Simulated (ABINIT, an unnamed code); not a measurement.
# A GW chain in ABINIT: MgF2 (Sellaite), part 3 of 3

How does a plane-wave GW calculation on MgF2 (Sellaite) run from the first input to the gap?

ABINIT 10.8.3; PBEsol and many-body steps on it, plane waves. Known limits of the many-body steps: not at the basis limit; coarse k mesh.

So far. Step 3 (Bands along the symmetry lines): The gap is 6.970 eV, as in the run before at this level. Step 4 (Empty states on the mesh, 2×2×4 mesh, 60 bands): On this mesh the gap is 6.970 eV.

### 5. Screening, 2×2×4 mesh, 56 bands, screening to 98 eV

The RPA dielectric matrix is built and inverted for each q.

This step: RPA screening on PBEsol, plane waves, norm-conserving pseudopotentials.

run.abi

```
acell 3*1.0 Angstrom
rprim 
  4.625000000000 0.000000000000 0.000000000000
  0.000000000000 4.625000000000 0.000000000000
  0.000000000000 0.000000000000 3.052000000000
ntypat 2
znucl 12 9
natom 6
typat 1 1 2 2 2 2
xred 
  0.000000000000 0.000000000000 0.000000000000
  0.500000000000 0.500000000000 0.500000000000
  0.303000000000 0.303000000000 0.000000000000
  0.197000000000 0.803000000000 0.500000000000
  0.697000000000 0.697000000000 0.000000000000
  0.803000000000 0.197000000000 0.500000000000
pp_dirpath "pseudos"
pseudos "Mg.upf, F.upf"
ecut 38
ngkpt 2 2 4
nshiftk 1
shiftk 0 0 0
kptopt 1
chksymbreak 0
istwfk *1
occopt 1
irdwfk 1
optdriver 3
nband 56
ecuteps 3.6
inclvkb 2
awtr 1
symchi 1
indata_prefix "in"
outdata_prefix "out"
tmpdata_prefix "tmp"
```

Run with:

```
$ OMP_NUM_THREADS=1 mpirun -n 4 abinit run.abi > log
```

Numbers of over 12 decimals in the logs are rounded to 6 here.

The program printed:

```text
.Version 10.8.3 of ABINIT. v10.8.2 released Aug 2026.

 Symmetries : space group P4_2/m n m (#136); Bravais tP (primitive tetrag.)
[... echo of the input left out ...]
== DATASET  1 ==================================================================
-   mpi_nproc: 4, omp_nthreads: 1 (-1 if OMP is not activated)

--- !DatasetInfo
iteration_state: {dtset: 1, }
dimensions: {natom: 6, nkpt: 9, mband: 56, nsppol: 1, nspinor: 1, nspden: 1, mpw: 4960, }
cutoff_energies: {ecut:  38.0, pawecutdg:  -1.0, }
electrons: {nelect:   4.80000000E+01, charge:   0.00000000E+00, occopt:   1.00000000E+00, tsmear:   1.00000000E-02, }

 SCREENING: Calculation of the susceptibility and dielectric matrices

 Based on a program developped by R.W. Godby, V. Olevano, G. Onida, and L. Reining.
 Incorporated in ABINIT by V. Olevano, G.-M. Rignanese, and M. Torrent.
.Using double precision arithmetic ; gwpc =  8

[... cell and pseudopotentials left out ...]
--------------------------------------------------------------------------------

 ==== K-mesh for the wavefunctions ====
 Number of points in the irreducible wedge :     9
[... list of points left out ...]
 Together with 16 symmetry operations and time-reversal symmetry
 yields    16 points in the full Brillouin Zone.

 ==== Q-mesh for the screening function ====
 Number of points in the irreducible wedge :     9
[... list of points left out ...]
 Together with 16 symmetry operations and time-reversal symmetry
 yields    16 points in the full Brillouin Zone.

 setmesh: FFT mesh size selected  =    32x   32x   24
          total number of points  =        24576

 vcoul_init : cutoff-mode = AUXILIARY_FUNCTION
 q-points for optical limit:   1
     1)      0.000010    0.000020    0.000030

- screening: taking advantage of time-reversal symmetry
- Maximum band index for partially occupied states nbvw = 24
- Remaining bands to be divided among processors   nbcw = 32
- Number of bands treated by each node ~8

 Number of electrons calculated from density =   48.0000; Expected =   48.0000
 average of density, n =  0.108952
 r_s =    1.2988
 omega_plasma =   31.8401 [eV]

 calculating chi0 at frequencies [eV] :
  1    0.000000E+00    0.000000E+00
  2    0.000000E+00    3.184006E+01

--------------------------------------------------------------------------------
  q-point number  1        q = ( 0.000000, 0.000000, 0.000000) [r.l.u.]
--------------------------------------------------------------------------------
[... chi0 elements left out ...]
 For q-point:  0.000010 0.000020 0.000030
  dielectric constant =   1.9364
  dielectric constant without local fields =   1.9971

  Average fulfillment of the sum rule on Im[epsilon] for q-point    1 :     21.93  [%]
[... wings left out ...]
  q-point number  2        q = ( 0.500000, 0.000000, 0.000000) [r.l.u.]
--------------------------------------------------------------------------------
[... chi0 elements left out ...]
  Average fulfillment of the sum rule on Im[epsilon] for q-point    2 :     29.20  [%]

 [... 7 further q-points ...]
```

This step gave:

```
ε∞ with local fields, on this mesh, along the program's q direction : 1.936
the same without local fields                                       : 1.997
plasma frequency                                                    : 31.84 eV
plane waves in the screening matrix                                 : 145
```

Local fields lower ε∞ by 3 %. On a Γ-centred mesh this coarse the value itself is usually too large, while a short band sum pulls it down.

### 6. Self-energy, 2×2×4 mesh, 56 bands, screening to 98 eV

The self-energy is evaluated for the states that the input lists, and the levels follow from it, in one-shot runs by the linearised quasiparticle equation.

This step: G0W0 on PBEsol, plane waves, norm-conserving pseudopotentials.

run.abi, as its differences from that of step 5:

```diff
@@ -27,8 +27,15 @@
 irdwfk 1
-optdriver 3
+optdriver 4
 nband 56
+gwcalctyp 0
+ecutsigx 38
+symsigma 1
+nkptgw 1
+kptgw 
+  0.0000000000 0.0000000000 0.0000000000
+bdgw 
+  22 27
 ecuteps 3.6
-inclvkb 2
-awtr 1
-symchi 1
+irdscr 1
+ppmodel 1
 indata_prefix "in"
```

The program printed:

```text
.Version 10.8.3 of ABINIT. v10.8.2 released Aug 2026.

 Symmetries : space group P4_2/m n m (#136); Bravais tP (primitive tetrag.)
[... echo of the input left out ...]
== DATASET  1 ==================================================================
-   mpi_nproc: 4, omp_nthreads: 1 (-1 if OMP is not activated)

--- !DatasetInfo
iteration_state: {dtset: 1, }
dimensions: {natom: 6, nkpt: 9, mband: 56, nsppol: 1, nspinor: 1, nspden: 1, mpw: 4960, }
cutoff_energies: {ecut:  38.0, pawecutdg:  -1.0, }
electrons: {nelect:   4.80000000E+01, charge:   0.00000000E+00, occopt:   1.00000000E+00, tsmear:   1.00000000E-02, }

 SIGMA: Calculation of the GW corrections

 Based on a program developped by R.W. Godby, V. Olevano, G. Onida, and L. Reining.
 Incorporated in ABINIT by V. Olevano, G.-M. Rignanese, and M. Torrent.
.Using double precision arithmetic ; gwpc =  8

[... cell and pseudopotentials left out ...]
--------------------------------------------------------------------------------

 ==== K-mesh for the wavefunctions ====
 Number of points in the irreducible wedge :     9
[... list of points left out ...]
 Together with 16 symmetry operations and time-reversal symmetry
 yields    16 points in the full Brillouin Zone.

 ==== Q-mesh for screening function ====
 Number of points in the irreducible wedge :     9
[... list of points left out ...]
 Together with 16 symmetry operations and time-reversal symmetry
 yields    16 points in the full Brillouin Zone.

 vcoul_init : cutoff-mode = AUXILIARY_FUNCTION
 q-points for optical limit:   1
     1)      0.000010    0.000020    0.000030
 setmesh: FFT mesh size selected  =    50x   50x   36
          total number of points  =        90000

 Number of electrons calculated from density =   48.0000; Expected =   48.0000
 average of density, n =  0.108952
 r_s =    1.2988
 omega_plasma =   31.8401 [eV]

 === KS Band Gaps ===
  >>>> For spin  1
   Minimum direct gap =   6.9702 [eV], located at k-point      :   0.0000  0.0000  0.0000
   Fundamental gap    =   6.9702 [eV], Top of valence bands at :   0.0000  0.0000  0.0000
                                       Bottom of conduction at :   0.0000  0.0000  0.0000
 SIGMA fundamental parameters:
 PLASMON POLE MODEL  1
 number of plane-waves for SigmaX                 4905
 number of plane-waves for SigmaC and W            145
 number of plane-waves for wavefunctions          4905
 number of bands                                    56
 number of independent spin polarizations            1
 number of spinorial components                      1
 number of k-points in IBZ                           9
 number of q-points in IBZ                           9
 number of symmetry operations                      16
 number of k-points in BZ                           16
 number of q-points in BZ                           16
 number of frequencies for dSigma/dE                 9
 frequency step for dSigma/dE [eV]                0.25
 number of omega for Sigma on real axis              0
 max omega for Sigma on real axis  [eV]           0.00
 zcut for avoiding poles [eV]                     0.10

 EPSILON^-1 parameters (SCR file):
 dimension of the eps^-1 matrix on file            145
 dimension of the eps^-1 matrix used               145
 number of plane-waves for wavefunctions          4905
 number of bands                                    56
 number of q-points in IBZ                           9
 number of frequencies                               2
 number of real frequencies                          1
 number of imag frequencies                          1

 matrix elements of self-energy operator (all in [eV])

 Perturbative Calculation

--- !SelfEnergy_ee
iteration_state: {dtset: 1, }
kpoint     : [   0.000,    0.000,    0.000, ]
spin       : 1
KS_gap     :    6.970
QP_gap     :   11.525
Delta_QP_KS:    4.554
data: !SigmaeeData |
     Band     E0 <VxcDFT>   SigX SigC(E0)      Z dSigC/dE  Sig(E)    E-E0       E
       22  -0.351 -22.895 -30.677   4.881   0.833  -0.200 -25.313  -2.417  -2.768
       23  -0.351 -22.895 -30.677   4.881   0.833  -0.200 -25.313  -2.417  -2.768
       24  -0.021 -22.939 -30.833   4.977   0.832  -0.202 -25.367  -2.428  -2.448
       25   6.950 -11.307  -6.574  -2.373   0.901  -0.110  -9.180   2.127   9.076
       26  12.066 -10.490  -5.054  -2.581   0.899  -0.112  -7.922   2.568  14.634
       27  12.066 -10.490  -5.054  -2.581   0.899  -0.112  -7.922   2.568  14.634

== END DATASET(S) ==============================================================
================================================================================

 -outvars: echo values of variables after computation  --------
           etotal      0.0000000000E+00
            nband          56
             nkpt           9
          spgroup         136
 [... the other variables as echoed above ...]

 Calculation completed.
```

This step gave:

| Quantity | Value |
| --- | --- |
| G0W0 gap on the points computed | 11.52 eV |
| starting gap on the mesh | 6.970 eV |
| k of the valence top | 0, 0, 0 |
| k of the conduction bottom | 0, 0, 0 |
| Z at the valence top | 0.832 |
| Z at the conduction bottom | 0.901 |
| least direct G0W0 gap on the computed points | 11.52 eV |

The gap on the mesh goes from 6.97 eV to 11.52 eV, a correction of +4.55 eV.

Limits: finite bands, cutoff and mesh; coarse k mesh. v1 is the top filled band, c1 the lowest empty one. The levels before and after the correction (eV, zero at the valence-band top of each column):

|  | conduction bottom | valence top |
| --- | --- | --- |
| Kohn-Sham | 6.97 | 0.00 |
| G0W0 | 11.52 | 0.00 |

|  | level | energy (eV) |
| --- | --- | --- |
| Kohn-Sham | Γ v3-v2 | -0.330 |
| Kohn-Sham | Γ v1 | 0.000 |
| Kohn-Sham | Γ c1 | 6.970 |
| Kohn-Sham | Γ c2-c3 | 12.086 |
| G0W0 | Γ v3-v2 | -0.320 |
| G0W0 | Γ v1 | 0.000 |
| G0W0 | Γ c1 | 11.524 |
| G0W0 | Γ c2-c3 | 17.082 |

### 8. Outcome

```yaml
pbesol_gap: 6.97 eV, direct
g0w0_gap_on_the_mesh: 11.52 eV
gw_settings: 2×2×4 mesh, 56 bands, screening to 98 eV, Godby-Needs plasmon pole
known_limits: not at the basis limit; coarse k mesh
```

What this shows: G0W0 moves the gap on the mesh from 6.97 eV to 11.52 eV (+4.55 eV), with Z of 0.83 and 0.90 at the edges. Local fields lower the RPA ε∞ on this mesh from 2.00 to 1.94; a Γ-centred mesh this coarse tends to raise both, most where the direct gap is narrow, while a short band sum lowers them. Only 1 of the mesh's irreducible points was corrected, so a valley elsewhere could overtake. Bands and cutoff are finite, so the gap is not at the basis limit. The miss can reach some tenths of an eV and take either sign; the mesh is an error of its own. In the G0W0 run levels were corrected at 1 k point alone, so a gap called «on the mesh» is the least over those, and an edge elsewhere would be missed. The 2×2×4 mesh is coarse for this cell, which bears on the long-range parts of exchange and screening.

[Paths, hosts, dates, memory and timing lines, banners, echoed tables and standing remarks are left out of the program output.]

[Logs are printed without paths, hosts, clocks, repeated set-up lines and the standing remarks that a program may print on its own settings, such as how far it seeks lower states.]

[Runs of the session that timed out or met a known fault of the program may be left out.]

[Hosts, paths, dates, database ids (printed as entryN), source tags and the programs' standing remarks are cut or masked in the printed files.]

[G0W0 gaps are taken among the corrected bands and points alone; a level outside them can change the order at an edge.]

[Where the unnamed code stands beside ABINIT at settings called matched, ABINIT's density can come from a denser mesh and the files from another edition; pairs whose starting gaps differed by over 0.03 eV were left out, so agreement reads better than it is.]
